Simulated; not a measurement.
# BeTe: optical spectrum from first principles, part 2 of 2

What colour and refractive index does BeTe have at this level of theory? The cell comes from an older database entry, whose edges can differ from later determinations, mostly by under a per cent.

DFT, PBE, plane-wave PAW, default files, scalar-relativistic, independent-particle optical response without local fields.

So far. Step 2 (Ground state and bands): There is a gap, 1.86 eV on the path, so no carriers' term is needed. The cell is left with a pressure of 4.3 GPa, as it stands unrelaxed at this level.

The database entry behind the starting cell differs from later determinations by our own check (an axis about 1.5 % short against later determinations), so it need not match the best structure at ambient conditions.

## Step 3: Spectrum

With the density converged, the vertical transitions are summed over the zone.

This step: DFT, PBE, plane-wave PAW, default files, scalar-relativistic, independent-particle optical response without local fields.

Input file input.yaml:

```yaml
crystal:
  lattice:
    - [0.0, 2.77, 2.77]
    - [2.77, 0.0, 2.77]
    - [2.77, 2.77, 0.0]
  atoms:
    - { symbol: Te, position: [0.75, 0.75, 0.75] }
    - { symbol: Be, position: [0.0, 0.0, 0.0] }
kpoints:
  mp_grid: { grid: [7, 7, 7] }
scf:
  occupations: { method: fixed }
hamiltonian:
  xc: pbe
  pseudopotentials: { kind: paw }
output:
  optics:
    e_range: [0, 20]
    de: 0.05
    sigma: 0.15
    nscf_kmesh: { grid: [8, 8, 8] }
    bands: { spectra_wanted_up_to: 20 }
```

The run is started by

```console
$ dft run input.yaml --threads 4 --pin off --max-ram 8192MiB --backend cpu --events-out ev --progress --plain --runs-dir out
```

Numbers of over 12 decimals in the logs are rounded to 6 here.

The log of the run:

```text
[...]
Crystal: 2 atoms, lattice volume = 42.508 Å³
Basis set: ecut = 420 eV, 869 PW (Γ)
Bands: 13, of which v1, the nominal top of the filled ones, is band 9 counted from 1 (8 counted from 0)
Symmetry: 24 space group operations
[...]
k-points: 20 of 343 (time reversal used)
[...]
SCF iter   1: F=—  HF=-7073.406645 eV  |F-HF|=—  |Δ(HF+E_count)|=         —  Δρ=5.86e-4  dr2=1.37e-4  ethr=1.77e-3  ⟨swp⟩=5.2  Hψ=1398  notcnv=0  defer=29
[...]
SCF iter  10: F=-7073.406465 eV  HF=-7073.406465 eV  |F-HF|=5.46e-12  |Δ(HF+E_count)|=  6.73e-11  Δρ=1.67e-9  dr2=1.56e-15  ethr=1.00e-12  ⟨swp⟩=3.7  Hψ=1134  notcnv=0
SCF 1 converged in 10 iterations: F = -7073.406465 eV  dr2 = 1.56e-15
[...]
NSCF: frozen V_eff on 29 k-points
output.optics: what the bands over the 30 summed would add to eps1, eps2 and the energy-loss function is held between a lower and an upper bound (8 Lanczos steps). eps1, eps2 and their loss function (loss_summed_bands) are given on every row as the summed bands alone make them. Along an axis, on a row where the two bounds hold the loss function to about 1 % of the greater of itself and 0.5 % of |1/eps|, its cell (loss_completed) is given, with the completed eps1 and eps2 that it is formed of (a cell that is left empty reads nan in the table and null in the record). The two bounds hold it so along every axis on all 401 rows up to 20.000 eV. [rest of the remark cut]
SCF converged after 10 iterations
Free energy (F): -7073.406465 eV
[...]
Internal energy: -7073.406465 eV  (E = F + TS)
E sigma→0 (E₀):  -7073.406465 eV
Fermi energy:    8.093812 eV
[...]
--- Band table (eV; the first three rows and the last of 20) ---
  k-point 0: bands = [... 5 lower, -4.5407, 8.0938, 8.0938, 8.0938, 11.6793, 11.6793, 11.6793, 12.2880]
  k-point 1: bands = [... 5 lower, -4.3350, 6.4142, 7.7721, 7.7721, 11.7027, 12.1392, 12.1392, 13.8002]
  k-point 2: bands = [... 5 lower, -3.7821, 4.0587, 7.2437, 7.2437, 11.4805, 12.6850, 12.6850, 15.7389]
  k-point 19: bands = [... 5 lower, -2.5448, 3.2429, 3.9559, 5.1948, 12.0524, 14.1308, 14.5039, 15.0818]
```

It took 3.4 s on 4 threads of AMD EPYC 9R14 (Zen 4), shared host; peak memory 0.61 GiB.

This step gave:

* electronic dielectric constant ε∞, mean over x, y and z (by symmetry where fewer were run): 8.080
* absorption onset, first axis (α over 10⁴ cm⁻¹, or the direct gap if that lies higher): 3.585 eV
* main peak of Im epsilon, first axis: 5.117 eV
* photocurrent from vertical transitions in a film 500 nm thick on a perfect mirror (two passes), AM1.5G, no front reflection, all carriers collected: 0.3149 mA/cm²
* least direct gap on the mesh: 3.585 eV
* bands summed: 30
* spectra valid up to: 28.02 eV
* program's estimate of the k-sum error in Im epsilon: 0.27 %
* electrons in the f-sum: 13.23

The Im ε, any direction by photon energy; read off at these points:

photon energy (eV), Im ε, any direction and a bar:
```
     3.00        0.0 
     3.50        0.4 
     4.00        6.8 ######
     4.50       14.5 ############
     5.00       31.0 ##########################
     5.10       36.2 ##############################
     5.50       17.7 ###############
     6.00       13.5 ###########
     6.50        9.2 ########
     7.00        6.3 #####
     7.50        4.7 ####
     8.00        3.4 ###
     8.50        2.5 ##
     9.00        2.4 ##
     9.50        1.9 ##
    10.00        1.6 #
    10.50        1.4 #
    11.00        1.2 #
    11.50        1.0 #
    12.00        0.9 #
    12.50        0.7 #
    13.00        0.7 #
    13.50        0.6 #
    14.00        0.6 
    14.50        0.5 
    15.00        0.5 
    15.50        0.4 
    16.00        0.4 
    16.50        0.3 
    17.00        0.3 
    17.50        0.2 
    18.00        0.2 
    18.50        0.2 
    19.00        0.1 
    19.50        0.2 
    20.00        0.2
```

Table of Re ε, any direction by photon energy:

| photon energy (eV) | Re ε, any direction |
| --- | --- |
| 0.0 | 8.08 |
| 0.5 | 8.14 |
| 1.0 | 8.34 |
| 1.5 | 8.70 |
| 2.0 | 9.27 |
| 2.5 | 10.2 |
| 3.0 | 11.8 |
| 3.5 | 15.7 |
| 4.0 | 19.1 |
| 4.5 | 19.2 |
| 5.0 | 16.7 |
| 5.5 | -5.85 |
| 6.0 | -6.71 |
| 6.5 | -6.97 |
| 7.0 | -5.84 |
| 7.5 | -4.88 |
| 8.0 | -4.17 |
| 8.5 | -3.26 |
| 9.0 | -2.81 |
| 9.5 | -2.44 |
| 10.0 | -2.01 |
| 10.5 | -1.76 |
| 11.0 | -1.52 |
| 11.5 | -1.30 |
| 12.0 | -1.09 |
| 12.5 | -0.917 |
| 13.0 | -0.738 |
| 13.5 | -0.604 |
| 14.0 | -0.504 |
| 14.5 | -0.378 |
| 15.0 | -0.322 |
| 15.5 | -0.265 |
| 16.0 | -0.185 |
| 16.5 | -0.140 |
| 17.0 | -0.0186 |
| 17.5 | -0.0347 |
| 18.0 | 0.136 |
| 18.5 | 0.181 |
| 19.0 | 0.254 |
| 19.5 | 0.309 |
| 20.0 | 0.345 |

Reflectivity at normal incidence, any direction against photon energy; read off at these points:

```csv
photon energy (eV),"reflectivity at normal incidence, any direction (%)"
0.00,23.0
0.50,23.1
1.00,23.6
1.50,24.4
2.00,25.6
2.50,27.4
3.00,30.1
3.50,35.7
4.00,41.2
4.50,45.9
5.00,56.1
5.25,63.6
5.50,59.0
6.00,59.4
6.50,61.2
7.00,60.8
7.50,60.1
8.00,60.6
8.50,59.1
9.00,55.6
9.50,56.1
10.00,54.0
10.50,52.8
11.00,52.6
11.50,52.2
12.00,49.7
12.50,49.9
13.00,46.0
13.50,44.2
14.00,42.8
14.50,38.2
15.00,36.9
15.50,37.4
16.00,35.1
16.50,36.4
17.00,28.7
17.50,34.1
18.00,18.5
18.50,14.8
19.00,10.6
19.50,8.09
20.00,6.80
```

Values under 1 per cm are given as 1. Absorption coefficient, any direction against photon energy:

photon energy (eV), log10 absorption coefficient, any direction (1/cm) and a bar:
```
    0.000        0.0 
    0.500        0.0 
    1.000        0.0 
    1.500        0.0 
    2.000        0.0 
    2.500        0.0 
    3.000        0.0 
    3.500        4.2 ####################
    4.000        5.5 ##########################
    4.500        5.9 ############################
    5.000        6.2 #############################
    5.500        6.3 ##############################
    6.000        6.3 ##############################
    6.500        6.3 ##############################
    7.000        6.3 ##############################
    7.500        6.3 ##############################
    8.000        6.2 ##############################
    8.500        6.2 ##############################
    9.000        6.2 ##############################
    9.500        6.2 ##############################
   10.000        6.2 #############################
   10.500        6.2 #############################
   11.000        6.2 #############################
   11.500        6.2 #############################
   12.000        6.1 #############################
   12.500        6.1 #############################
   13.000        6.1 #############################
   13.500        6.1 #############################
   14.000        6.1 #############################
   14.500        6.0 #############################
   15.000        6.0 #############################
   15.500        6.0 ############################
   16.000        5.9 ############################
   16.500        5.9 ############################
   17.000        5.8 ############################
   17.500        5.8 ############################
   18.000        5.5 ##########################
   18.500        5.5 ##########################
   19.000        5.4 ##########################
   19.500        5.4 ##########################
   20.000        5.5 ##########################
```

The refractive index n and extinction k by photon energy:

| photon energy (eV) | n | k |
| --- | --- | --- |
| 0.0 | 2.84 | 0 |
| 0.5 | 2.85 | 0 |
| 1.0 | 2.89 | 0 |
| 1.5 | 2.95 | 0 |
| 2.0 | 3.05 | 0 |
| 2.5 | 3.19 | 0 |
| 3.0 | 3.43 | 0 |
| 3.5 | 3.96 | 0.0484 |
| 4.0 | 4.44 | 0.766 |
| 4.5 | 4.65 | 1.56 |
| 5.0 | 5.09 | 3.04 |
| 5.5 | 2.53 | 3.50 |
| 6.0 | 2.05 | 3.30 |
| 6.5 | 1.51 | 3.04 |
| 7.0 | 1.17 | 2.68 |
| 7.5 | 0.965 | 2.41 |
| 8.0 | 0.785 | 2.19 |
| 8.5 | 0.659 | 1.92 |
| 9.0 | 0.674 | 1.81 |
| 9.5 | 0.578 | 1.67 |
| 10.0 | 0.535 | 1.52 |
| 10.5 | 0.506 | 1.42 |
| 11.0 | 0.456 | 1.32 |
| 11.5 | 0.416 | 1.22 |
| 12.0 | 0.406 | 1.12 |
| 12.5 | 0.365 | 1.02 |
| 13.0 | 0.373 | 0.936 |
| 13.5 | 0.361 | 0.857 |
| 14.0 | 0.350 | 0.791 |
| 14.5 | 0.369 | 0.717 |
| 15.0 | 0.367 | 0.676 |
| 15.5 | 0.341 | 0.618 |
| 16.0 | 0.340 | 0.548 |
| 16.5 | 0.311 | 0.487 |
| 17.0 | 0.351 | 0.376 |
| 17.5 | 0.298 | 0.351 |
| 18.0 | 0.416 | 0.194 |
| 18.5 | 0.464 | 0.185 |
| 19.0 | 0.522 | 0.134 |
| 19.5 | 0.574 | 0.142 |
| 20.0 | 0.605 | 0.144 |

From ε follow the optical constants at some laser and lamp lines:

```
wavelength (nm)     n      k  R (%)        1/α
           1064  2.90  0.000   23.8  over 1 mm
            800  2.96  0.000   24.5  over 1 mm
            532  3.14  0.000   26.7  over 1 mm
            365  3.80  0.008   34.0     3.8 µm
            308  4.45  0.801   41.4      31 nm
            248  5.09  3.036   56.0     6.5 nm
            193  1.61  3.096   60.8     5.0 nm
```

Rows near the edge hang on the gap, which this functional as a rule makes too small, and phonon-assisted absorption is left out.

A film 1 µm thick would pass 58 % of daylight and look colourless, dimmed by reflection in transmission (x = 0.318, y = 0.335).

The f-sum over the summed bands holds 13.2 of the cell's 18 electrons outside the frozen cores, 10 of which lie in bands more than 12 eV below the Fermi level, whose transitions come at higher energies. Up to 20 eV the strength has a mean oscillator energy of 6.1 eV, close to the main peak.

## Step 4: Static response with local fields

Perturbation theory gives the static response with local fields and the functional's kernel, and it needs no empty bands.

This step: DFT, PBE, plane-wave PAW, default files, scalar-relativistic, static field response by perturbation theory with local fields.

input.yaml, the sections that differ from step 3:

```yaml
dielectric: {}
# crystal, kpoints, scf, hamiltonian: as in step 3
# output: removed
```

The log of the run:

```text
[...]
Crystal: 2 atoms, lattice volume = 42.508 Å³
Basis set: ecut = 420 eV, 869 PW (Γ), exchange–correlation on 54×54×54 points (8 copies of the dense FFT grid, shifted against one another)
Bands: 13, of which v1, the nominal top of the filled ones, is band 9 counted from 1 (8 counted from 0)
Symmetry: 24 space group operations
k-points: 64 of 343 (irreducible under 4 space group operations, time reversal used)
[...]
SCF iter   1: F=—  HF=-7073.406588 eV  |F-HF|=—  |Δ(HF+E_count)|=         —  Δρ=5.62e-4  dr2=1.12e-4  ethr=1.77e-3  ⟨swp⟩=5.1  Hψ=4476  notcnv=0  defer=99
[...]
SCF iter  10: F=-7073.406441 eV  HF=-7073.406441 eV  |F-HF|=2.73e-12  |Δ(HF+E_count)|=  5.82e-11  Δρ=4.44e-9  dr2=6.83e-15  ethr=1.00e-12  ⟨swp⟩=5.0  Hψ=2897  notcnv=0
SCF 1 converged in 10 iterations: F = -7073.406441 eV  dr2 = 6.83e-15
[...]
DFPT response loops at Γ: preconditioner auto → none (the input reference at scf.mixing.eps_inf says where Resta's filter doesn't serve); β = 0.50; Broyden in place of MSR1
── the response to a field inside a basis, on 8×8×8 k-points: an SCF that follows is theirs, and a resumed run solves both again ──
Bands: 10, of which v1, the nominal top of the filled ones, is band 9 counted from 1 (8 counted from 0)
k-points: 60 of 512 (irreducible under 6 space group operations, time reversal used)
[...]
Eigensolver: Dense (60 Hₖ)
SCF iter   1: F=—  HF=-7073.407858 eV  |F-HF|=—  |Δ(HF+E_count)|=         —  Δρ=1.09e-4  dr2=2.93e-6  ethr=1.00e-1
[...]
SCF iter   3: F=-7073.407859 eV  HF=-7073.407859 eV  |F-HF|=4.74e-8  |Δ(HF+E_count)|=   4.44e-7  Δρ=1.73e-5  dr2=5.57e-8  ethr=2.29e-9
SCF 1 converged in 3 iterations: F = -7073.407859 eV  dr2 = 5.57e-8
[...]
SCF converged after 10 iterations
Free energy (F): -7073.406441 eV
[...]
Internal energy: -7073.406441 eV  (E = F + TS)
E sigma→0 (E₀):  -7073.406441 eV
Fermi energy:    8.093771 eV
[...]
--- Band table (eV; the first three rows and the last of 64) ---
  k-point 0: bands = [... 5 lower, -4.5407, 8.0938, 8.0938, 8.0938, 11.6792, 11.6792, 11.6792, 12.2880]
  k-point 1: bands = [... 5 lower, -4.3350, 6.4142, 7.7721, 7.7721, 11.7027, 12.1391, 12.1391, 13.8002]
  k-point 2: bands = [... 5 lower, -3.7821, 4.0587, 7.2436, 7.2436, 11.4804, 12.6849, 12.6849, 15.7389]
  k-point 63: bands = [... 5 lower, -2.9013, 3.2713, 4.2607, 6.4502, 11.5294, 14.3354, 14.9778, 15.4793]
--- Dielectric response (ions clamped): 3 representative field directions + reference, inside a basis on a mesh of 512 k-points (Σ response iterations 12) ---
  ε∞ (high-frequency dielectric tensor):
        7.546845     0.000000     0.000000
        0.000000     7.546845     0.000000
        0.000000     0.000000     7.546845
  Born effective charges Z* (e; rows j = field, columns β = displacement):
    site 0:
        -1.21936   -0.00000   -0.00000
         0.00000   -1.21936    0.00000
        -0.00000    0.00000   -1.21936
    site 1:
         1.21936    0.00000    0.00000
        -0.00000    1.21936   -0.00000
         0.00000   -0.00000    1.21936
  Z* charge neutrality: 1.787e-4 e pre-enforcement
  solved inside a basis spanned on kpoints, on 8×8×8 k-points, its susceptibility summed on 12×12×12: ε∞ is read to err by 2.1e-2, Z* by 1.7e-2 e (field_mesh: kpoints solves on kpoints); Z* is corrected for what the basis lacks
```

It took 6.8 s on 4 threads; peak memory 0.53 GiB.

Read-outs, printed or worked out from the files:

* electronic dielectric constant ε∞, mean over x, y and z (by symmetry where fewer were run): 7.547

ε∞ with local fields:

```
7.55 0.00 0.00
0.00 7.55 0.00
0.00 0.00 7.55
```

Diagonal elements. Born, by row:

```csv
atom,Z*xx (e),Z*yy (e),Z*zz (e)
Te1,-1.219,-1.219,-1.219
Be2,1.219,1.219,1.219
```

Mean Born charges are Te -1.22 and Be +1.22, against formal valences of -2 and +2. They fall short of the ionic values, as in covalent bonds.

## Step 5: Summary of results

```json
{"gap on the path": "1.86 eV", "least direct gap on the path": "3.59 eV", "electronic dielectric constant ε∞, mean over x, y and z (by symmetry where fewer were run) (independent particles)": "8.08", "absorption onset, first axis (α over 10⁴ cm⁻¹, or the direct gap if that lies higher)": "3.59 eV", "main peak of Im epsilon, first axis": "5.12 eV", "photocurrent from vertical transitions in a film 500 nm thick on a perfect mirror (two passes), AM1.5G, no front reflection, all carriers collected": "0.315 mA/cm²", "electronic dielectric constant ε∞, mean over x, y and z (by symmetry where fewer were run) (static response with local fields)": "7.55"}
```

**Reading.** At this level (PBE, independent particles) BeTe has ε∞ = 8.08 (7.55 with local fields) and n = 2.87 at 1550 nm; absorption sets in near 3.6 eV, and Im ε peaks at 5.1 eV. The gap is indirect (1.86 eV), so absorption without phonons can begin only at the direct gap of 3.59 eV. Lines 0.15 eV wide carry a tail of absorption under the direct gap, past the threshold already at 3.46 eV. Absorption passes 10⁴ cm⁻¹ from the direct gap on, 3.59 eV, in the ultraviolet, so the visible is passed, but for phonon-assisted absorption over the indirect gap, which is left out. The f-sum over the summed bands holds 13.2 of the cell's 18 electrons outside the frozen cores, 10 of which lie in bands more than 12 eV below the Fermi level, whose transitions come at higher energies. Up to 20 eV the strength has a mean oscillator energy of 6.1 eV, close to the main peak. A film 1 µm thick would pass 58 % of daylight and look colourless, dimmed by reflection in transmission (x = 0.318, y = 0.335). With local fields and the functional's kernel the static response is 7.55 against 8.08 for independent particles (-7 %). In the base spectrum excitons and phonon-assisted transitions are missing, and so are local fields; PBE gaps are as a rule too small, which pulls the onset down and ε∞ up. In the base run ε includes the program's bounded estimate of what the bands above those summed add. Spin-orbit coupling is left out although heavy atoms are present.

[Logs are printed without paths, hosts, clocks, repeated set-up lines and the standing remarks that a program may print on its own settings, such as how far it seeks lower states.]

[Hosts, paths, dates, database ids (printed as entryN), source tags and the programs' standing remarks are cut or masked in the printed files.]
